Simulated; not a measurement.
**Charge state −1 of V_S in MgS (F-43m)**

Wanted: the geometry of V_S at charge −1 in MgS (F-43m), and the states that it brings. We take a cell of 54 host atoms with 1 S taken out.

Program: an electronic-structure code. Level of theory: plane-wave PAW DFT, r2SCAN and PBEsol; relaxation and single points of a defect supercell at fixed charge in a uniform background. Results are calculated unless marked as measured.

Most raw output is cut from this account.

### Step 1. Set-up

The cell holds 53 atoms: 27 Mg and 26 S. Its edges and angles: a = 12.014 Å, b = 12.014 Å, c = 12.014 Å, α = 60.0°, β = 60.0°, γ = 60.0°. It derives from MgS (space group F-43m). Nearest the centre at fractional (0.417, 0.417, 0.417): Mg28 at 2.45 Å, Mg32 at 2.45 Å, Mg44 at 2.45 Å, Mg27 at 2.45 Å, S24 at 4.00 Å, S16 at 4.00 Å, S10 at 4.00 Å, S12 at 4.00 Å. The cell carries charge −1.

The host's dielectric constants go in as inputs: 4.14 for the electrons alone, 6.73 with the ions, computed on the host (DFPT, PBEsol, on the r2SCAN cell), and a cell off the functional's own equilibrium shifts the ionic part.

The cell's shortest repeat is 12.0 Å.

The run is spin-polarised, with the moment locked to 1 μB.

### Step 2. Relaxation, r2SCAN

Random displacements of about 0.05 Å break the site symmetry at the start, so that the relaxation can reach a distorted minimum if there is one. Forces are taken at one point at (¼, ¼, ¼). The cell holds 1 electron more than the neutral one, with a uniform background that keeps it neutral on the whole. The electron count is odd, so at least one spin is unpaired; this run locks the moment at 1 μB.

qm1_M1.relax/input.yaml reads:

```yaml
crystal:
  lattice:
    - [0.0, 8.49516063, 8.49516063]
    - [8.49516063, 0.0, 8.49516063]
    - [8.49516063, 8.49516063, 0.0]
  atoms:
    - { symbol: Mg, position: [0.0, 0.0, 0.0] }
    - { symbol: S, position: [0.08333333, 0.08333333, 0.08333333] }
    - { symbol: Mg, position: [0.0, 0.0, 0.33333333] }
    - { symbol: S, position: [0.08333333, 0.08333333, 0.41666667] }
    - { symbol: Mg, position: [0.0, 0.0, 0.66666667] }
    - { symbol: S, position: [0.08333333, 0.08333333, 0.75] }
    - { symbol: Mg, position: [0.0, 0.33333333, 0.0] }
    - { symbol: S, position: [0.08333333, 0.41666667, 0.08333333] }
    - { symbol: Mg, position: [0.0, 0.33333333, 0.33333333] }
    - { symbol: S, position: [0.08333333, 0.41666667, 0.41666667] }
    - { symbol: Mg, position: [0.0, 0.33333333, 0.66666667] }
    - { symbol: S, position: [0.08333333, 0.41666667, 0.75] }
    - { symbol: Mg, position: [0.0, 0.66666667, 0.0] }
    - { symbol: S, position: [0.08333333, 0.75, 0.08333333] }
    - { symbol: Mg, position: [0.0, 0.66666667, 0.33333333] }
    - { symbol: S, position: [0.08333333, 0.75, 0.41666667] }
    - { symbol: Mg, position: [0.0, 0.66666667, 0.66666667] }
    - { symbol: S, position: [0.08333333, 0.75, 0.75] }
    - { symbol: Mg, position: [0.33333333, 0.0, 0.0] }
    - { symbol: S, position: [0.41666667, 0.08333333, 0.08333333] }
    - { symbol: Mg, position: [0.33333333, 0.0, 0.33333333] }
    - { symbol: S, position: [0.41666667, 0.08333333, 0.41666667] }
    - { symbol: Mg, position: [0.33333333, 0.0, 0.66666667] }
    - { symbol: S, position: [0.41666667, 0.08333333, 0.75] }
    - { symbol: Mg, position: [0.33333333, 0.33333333, 0.0] }
    - { symbol: S, position: [0.41666667, 0.41666667, 0.08333333] }
    - { symbol: Mg, position: [0.33333333, 0.33333333, 0.33333333] }
    - { symbol: Mg, position: [0.33333333, 0.33333333, 0.66666667] }
    - { symbol: S, position: [0.41666667, 0.41666667, 0.75] }
    - { symbol: Mg, position: [0.33333333, 0.66666667, 0.0] }
    - { symbol: S, position: [0.41666667, 0.75, 0.08333333] }
    - { symbol: Mg, position: [0.33333333, 0.66666667, 0.33333333] }
    - { symbol: S, position: [0.41666667, 0.75, 0.41666667] }
    - { symbol: Mg, position: [0.33333333, 0.66666667, 0.66666667] }
    - { symbol: S, position: [0.41666667, 0.75, 0.75] }
    - { symbol: Mg, position: [0.66666667, 0.0, 0.0] }
    - { symbol: S, position: [0.75, 0.08333333, 0.08333333] }
    - { symbol: Mg, position: [0.66666667, 0.0, 0.33333333] }
    - { symbol: S, position: [0.75, 0.08333333, 0.41666667] }
    - { symbol: Mg, position: [0.66666667, 0.0, 0.66666667] }
    - { symbol: S, position: [0.75, 0.08333333, 0.75] }
    - { symbol: Mg, position: [0.66666667, 0.33333333, 0.0] }
    - { symbol: S, position: [0.75, 0.41666667, 0.08333333] }
    - { symbol: Mg, position: [0.66666667, 0.33333333, 0.33333333] }
    - { symbol: S, position: [0.75, 0.41666667, 0.41666667] }
    - { symbol: Mg, position: [0.66666667, 0.33333333, 0.66666667] }
    - { symbol: S, position: [0.75, 0.41666667, 0.75] }
    - { symbol: Mg, position: [0.66666667, 0.66666667, 0.0] }
    - { symbol: S, position: [0.75, 0.75, 0.08333333] }
    - { symbol: Mg, position: [0.66666667, 0.66666667, 0.33333333] }
    - { symbol: S, position: [0.75, 0.75, 0.41666667] }
    - { symbol: Mg, position: [0.66666667, 0.66666667, 0.66666667] }
    - { symbol: S, position: [0.75, 0.75, 0.75] }
  host:
    repeats: [3, 3, 3]
    atoms:
      - { symbol: Mg, position: [0.0, 0.0, 0.0] }
      - { symbol: S, position: [0.25, 0.25, 0.25] }
total_charge: -1
basis:
  ecutwfc: 500
  xc_grid: 2
hamiltonian:
  xc: r2scan
  pseudopotentials: { kind: paw, paw: { folder: soft_1 } }
kpoints:
  mp_grid: { grid: [1, 1, 1], shift: [0.25, 0.25, 0.25] }
magnetization:
  spin_polarized: true
  initial_magnetization: 1
  spin_locking: { lock_magnetization: hard }
scf:
  occupations: { method: fixed }
  max_iter: 80
output:
  forces: true
  charged_corrections:
    epsilon: 4.14
    static_epsilon: 6.73
    defect_position: [0.416667, 0.416667, 0.416667]
relax:
  f_tol: 0.02
  max_steps: 80
  random_displacement: { amplitude: 0.05, seed: 4059 }
checkpoint:
  write: "../qm1_M1.relax.run"
  compress: false
  write_wavefunctions: true
  write_every: 100000
```

Started as:

```sh
$ dft run input.yaml --threads 4 --pin off --max-ram 15073MiB --backend cpu --events-out ev --progress --plain --runs-dir out
```

Wall time 12 min (4 threads of Intel Xeon Platinum 8259CL at 2.50GHz (Skylake/Cascade Lake), shared host); peak memory 4.9 GiB; 45 min of CPU time.

Relaxation path:

```csv
step,energy less that of the first step (eV),largest force component (eV/Å)
1,0.0000,0.7820
2,-0.7222,0.5122
3,-1.0024,0.2535
4,-1.0621,0.1862
5,-1.0594,0.2463
6,-1.1116,0.0862
7,-1.1186,0.0743
8,-1.0800,0.2810
9,-1.1246,0.0197
10,-1.1256,0.0074
```

Relaxation steps 5, 8 were tried and not accepted.

The atoms that moved most (Å, from the sites as typed, ahead of the random displacement, the mean shift of all atoms taken out):

```csv
atom,dx,dy,dz,length
Mg44,0.047,-0.281,-0.279,0.399
Mg28,-0.020,-0.238,0.273,0.363
Mg32,-0.019,0.275,-0.235,0.362
Mg27,-0.013,0.232,0.231,0.328
S45,-0.062,-0.087,-0.086,0.137
S24,0.066,-0.078,0.083,0.132
S31,0.066,0.084,-0.077,0.132
S10,-0.077,0.075,0.075,0.131
```

The largest force component ends at 0.0074 eV/Å, within the tolerance of 0.02 eV/Å. The energy fell by 1.13 eV, counted from the randomly displaced start.

Neighbours of the ideal centre at the end:

```csv
atom,distance (Å)
Mg44,2.119
Mg28,2.151
Mg32,2.152
Mg27,2.199
S45,3.890
S31,3.891
S24,3.892
S10,3.892
```

### Step 3. Levels and charges at this geometry

The relaxed structure is kept and the sampling changed to a 2×2×2 shifted mesh. This run also reports how far each state near the gap is spread, and the spin density at the nuclei.

The sampling is now a 2×2×2 shifted mesh.

qm1_M1.point/input.yaml reads:

```yaml
crystal:
  checkpoint: "../qm1_M1.relax.run"
  host: checkpoint
total_charge: -1
basis:
  ecutwfc: 500
  xc_grid: 2
hamiltonian:
  xc: r2scan
  pseudopotentials: { kind: paw, paw: { folder: soft_1 } }
kpoints:
  mp_grid: { grid: [2, 2, 2], shift: [0.5, 0.5, 0.5] }
magnetization:
  spin_polarized: true
  initial_magnetization: 1
  spin_locking: { lock_magnetization: hard }
scf:
  occupations: { method: fermi_dirac, width: 0.01 }
  max_iter: 80
output:
  forces: true
  eigenvalues: true
  charged_corrections:
    epsilon: 4.14
    static_epsilon: 6.73
    defect_position: [0.416667, 0.416667, 0.416667]
  eigenstates: { localisation: true }
  populations: true
  efg: {}
checkpoint:
  read: "../qm1_M1.relax.run"
  write: "../qm1_M1.point.run"
  compress: false
  write_wavefunctions: false
  write_every: 100000
```

Elapsed: 6.3 min, on 4 threads; peak memory 8.3 GiB.

Under r2SCAN at a 2×2×2 shifted mesh the largest force component on this structure is 0.07 eV/Å.

From eigenstates.tsv, first k-point; energies on the run's zero. The participation number counts the atoms that a state is spread over, of 53; bands count from 0.

```csv
spin,band,energy (eV),occupation,participation,largest share on,share
down,207,2.486,1.00,20.8,S16,0.08
down,208,2.532,1.00,23.4,S22,0.08
down,209,2.546,1.00,21.8,S10,0.10
down,210,2.632,1.00,31.2,S45,0.05
down,211,2.639,1.00,31.1,S31,0.06
down,212,4.226,1.00,7.3,Mg44,0.19
down,213,7.082,0.00,24.1,Mg27,0.13
down,214,7.368,0.00,47.9,Mg27,0.05
down,215,7.479,0.00,16.7,Mg28,0.13
down,216,7.530,0.00,23.8,Mg44,0.11
down,217,7.626,0.00,38.7,Mg44,0.07
up,208,2.520,1.00,24.3,S22,0.08
up,209,2.539,1.00,21.8,S10,0.10
up,210,2.624,1.00,31.3,S45,0.05
up,211,2.631,1.00,31.2,S31,0.06
up,212,3.912,1.00,7.9,Mg44,0.18
up,213,6.207,1.00,9.7,Mg27,0.17
up,214,7.200,0.00,40.9,Mg44,0.06
up,215,7.386,0.00,38.0,Mg32,0.06
up,216,7.452,0.00,30.6,Mg27,0.09
up,217,7.544,0.00,24.1,Mg32,0.10
up,218,7.687,0.00,39.0,Mg32,0.06
```

Under r2SCAN at the first k-point of a 2×2×2 shifted mesh, the highest filled state is spin up, spread over 10 of 53 atoms, and the lowest empty one, 0.88 eV above it, is spin down, spread over 24 of 53 atoms.

Valence electrons by atom (Löwdin), nearest atoms first, with the excess over far atoms of the same element, which can also hold differences between inequivalent host sites (the log counts sites from 0):

```csv
atom,distance from the centre (Å),electrons,excess
Mg44,2.12,8.883,0.314
Mg28,2.15,8.875,0.306
Mg32,2.15,8.875,0.306
Mg27,2.20,8.869,0.300
S45,3.89,7.325,0.000
S31,3.89,7.326,0.001
S24,3.89,7.326,0.001
S10,3.89,7.327,0.002
```

The largest moments in the atoms' spheres: Mg27 0.04, Mg28 0.04, Mg32 0.04, Mg44 0.04, S22 0.02, S26 0.02 μB.

Isotropic hyperfine couplings from the contact spin densities (Fermi contact term with core polarisation, no dipolar part), the largest:

```csv
atom,isotope,distance from the centre (Å),contact spin density (e/Å³),A (MHz)
Mg27,25Mg,2.20,1.25,-50.8
Mg32,25Mg,2.15,1.11,-45.2
Mg28,25Mg,2.15,1.11,-45.2
Mg44,25Mg,2.12,0.982,-39.8
S26,33S,4.04,0.503,25.6
S22,33S,4.04,0.502,25.6
S29,33S,4.03,0.502,25.5
S33,33S,4.03,0.501,25.5
S39,33S,4.01,0.458,23.3
S43,33S,4.01,0.456,23.2
```

### Step 4. Single point, PBEsol

PBEsol on the same structure is run to see how far the result rests on the functional, though not on the errors that semilocal functionals share; the sampling changes too, to one point at (¼, ¼, ¼), so differences hold both changes. This run also reports how far each state near the gap is spread, and the spin density at the nuclei.

The sampling is now one point at (¼, ¼, ¼).

qm1_M1.pbesol/input.yaml reads:

```yaml
crystal:
  checkpoint: "../qm1_M1.relax.run"
  host: checkpoint
total_charge: -1
basis:
  ecutwfc: 420
  xc_grid: 2
hamiltonian:
  xc: pbesol
  pseudopotentials: { kind: paw, paw: { folder: soft_1 }, xc_functional: pbe }
kpoints:
  mp_grid: { grid: [1, 1, 1], shift: [0.25, 0.25, 0.25] }
magnetization:
  spin_polarized: true
  initial_magnetization: 1
  spin_locking: { lock_magnetization: hard }
scf:
  occupations: { method: fermi_dirac, width: 0.01 }
  max_iter: 80
output:
  forces: true
  eigenvalues: true
  charged_corrections:
    epsilon: 4.14
    static_epsilon: 6.73
    defect_position: [0.416667, 0.416667, 0.416667]
  eigenstates: { localisation: true }
  populations: true
  efg: {}
checkpoint:
  write: "../qm1_M1.pbesol.run"
  compress: false
  write_wavefunctions: false
  write_every: 100000
```

It took 49 s on 4 threads; peak memory 3.3 GiB; 3.1 min of CPU time.

Under PBEsol at one point at (¼, ¼, ¼) the largest force component on this structure is 0.08 eV/Å.

Under PBEsol at one point at (¼, ¼, ¼), the highest filled state is spin up, spread over 12 of 53 atoms, and the lowest empty one, 0.43 eV above it, is spin down, spread over 34 of 53 atoms.

The largest moments in the atoms' spheres: Mg27 0.05, Mg32 0.03, Mg28 0.03, Mg44 0.02, S22 0.02, S26 0.02 μB.

Contact couplings A = (2/3) μ0 ge μB gN μN ρs / (2S h), for each element's most abundant magnetic isotope:

```csv
atom,isotope,distance from the centre (Å),contact spin density (e/Å³),A (MHz)
Mg27,25Mg,2.20,1.61,-65.4
S26,33S,4.04,0.755,38.4
S22,33S,4.04,0.755,38.4
S29,33S,4.03,0.752,38.3
S33,33S,4.03,0.751,38.2
```

From the caveats of place-levels on the r2SCAN run of this state at a 2×2×2 shifted mesh, each cut to its opening words:

- charge −1 (1 μB): flagged: stability check not made

### Step 5. Outcome

| Property | Result |
| --- | --- |
| charge | −1 |
| total moment | 1.00 μB, locked in the input |
| energy gained in the first finished relaxation of this state as set up | 1.13 eV, from the randomly displaced start |
| largest displacement from the ideal sites (r2SCAN) | 0.40 Å |
| atoms nearest to the centre (r2SCAN) | Mg 2.12, Mg 2.15, Mg 2.15, Mg 2.20, S 3.89, S 3.89, S 3.89, S 3.89 Å |
| highest filled state at the first k-point (r2SCAN, 2×2×2 shifted mesh) | spin up, spread over 10 of 53 atoms |
| lowest empty state at the first k-point (r2SCAN, 2×2×2 shifted mesh) | 0.88 eV above it, spin down, spread over 24 of 53 atoms |
| largest contact hyperfine coupling (r2SCAN, 2×2×2 shifted mesh) | -51 MHz (25Mg, Mg27) |
| highest filled state at the first k-point (PBEsol, one point at (¼, ¼, ¼)) | spin up, spread over 12 of 53 atoms |
| lowest empty state at the first k-point (PBEsol, one point at (¼, ¼, ¼)) | 0.43 eV above it, spin down, spread over 34 of 53 atoms |

What this shows: At charge −1 the cell relaxes by 1.13 eV from its start (a figure that depends in part on that start) in its first finished relaxation; after the last one (r2SCAN) atoms stand up to 0.40 Å from the ideal sites; at the first k-point (r2SCAN, 2×2×2 shifted mesh) the highest filled state is spread over 10 of 53 atoms and the lowest empty one lies 0.88 eV above it. place-levels (r2SCAN) holds charge −1 at 1 μB, and puts (0/−1) at 4.15 eV above the valence top, with a gap of 4.14 eV. The energy fell by 1.126 eV from the randomly displaced start; against the sites as typed, Mg44 ends farthest off, by 0.40 Å, once the mean shift is taken out. Against a neutral run at the same places, place-levels reads the difference in charge as narrow (1.23 Å where it is widest against the cell, wide from 1.70 Å); the carrier so read can be that of either run. Under PBEsol at one point at (¼, ¼, ¼), the place-levels run that reads this state adds a band-filling term of -0.20 eV, which it does where it finds carriers beyond a band edge of the host. Keep in mind (r2SCAN results): r2SCAN makes the gap too small and tends to spread out bound carriers.

[Logs are printed without paths, hosts, clocks, repeated set-up lines and the standing remarks that a program may print on its own settings, such as how far it seeks lower states.]

[Hosts, paths, dates, database ids (printed as entryN), source tags and the programs' standing remarks are cut or masked in the printed files.]

[A defect's name tells the site on which it was built; relaxed atoms can leave that site.]

[For some hosts the program warned that the k-mesh of the response run may be too coarse for force constants and the static dielectric constant; such warnings are not shown here.]
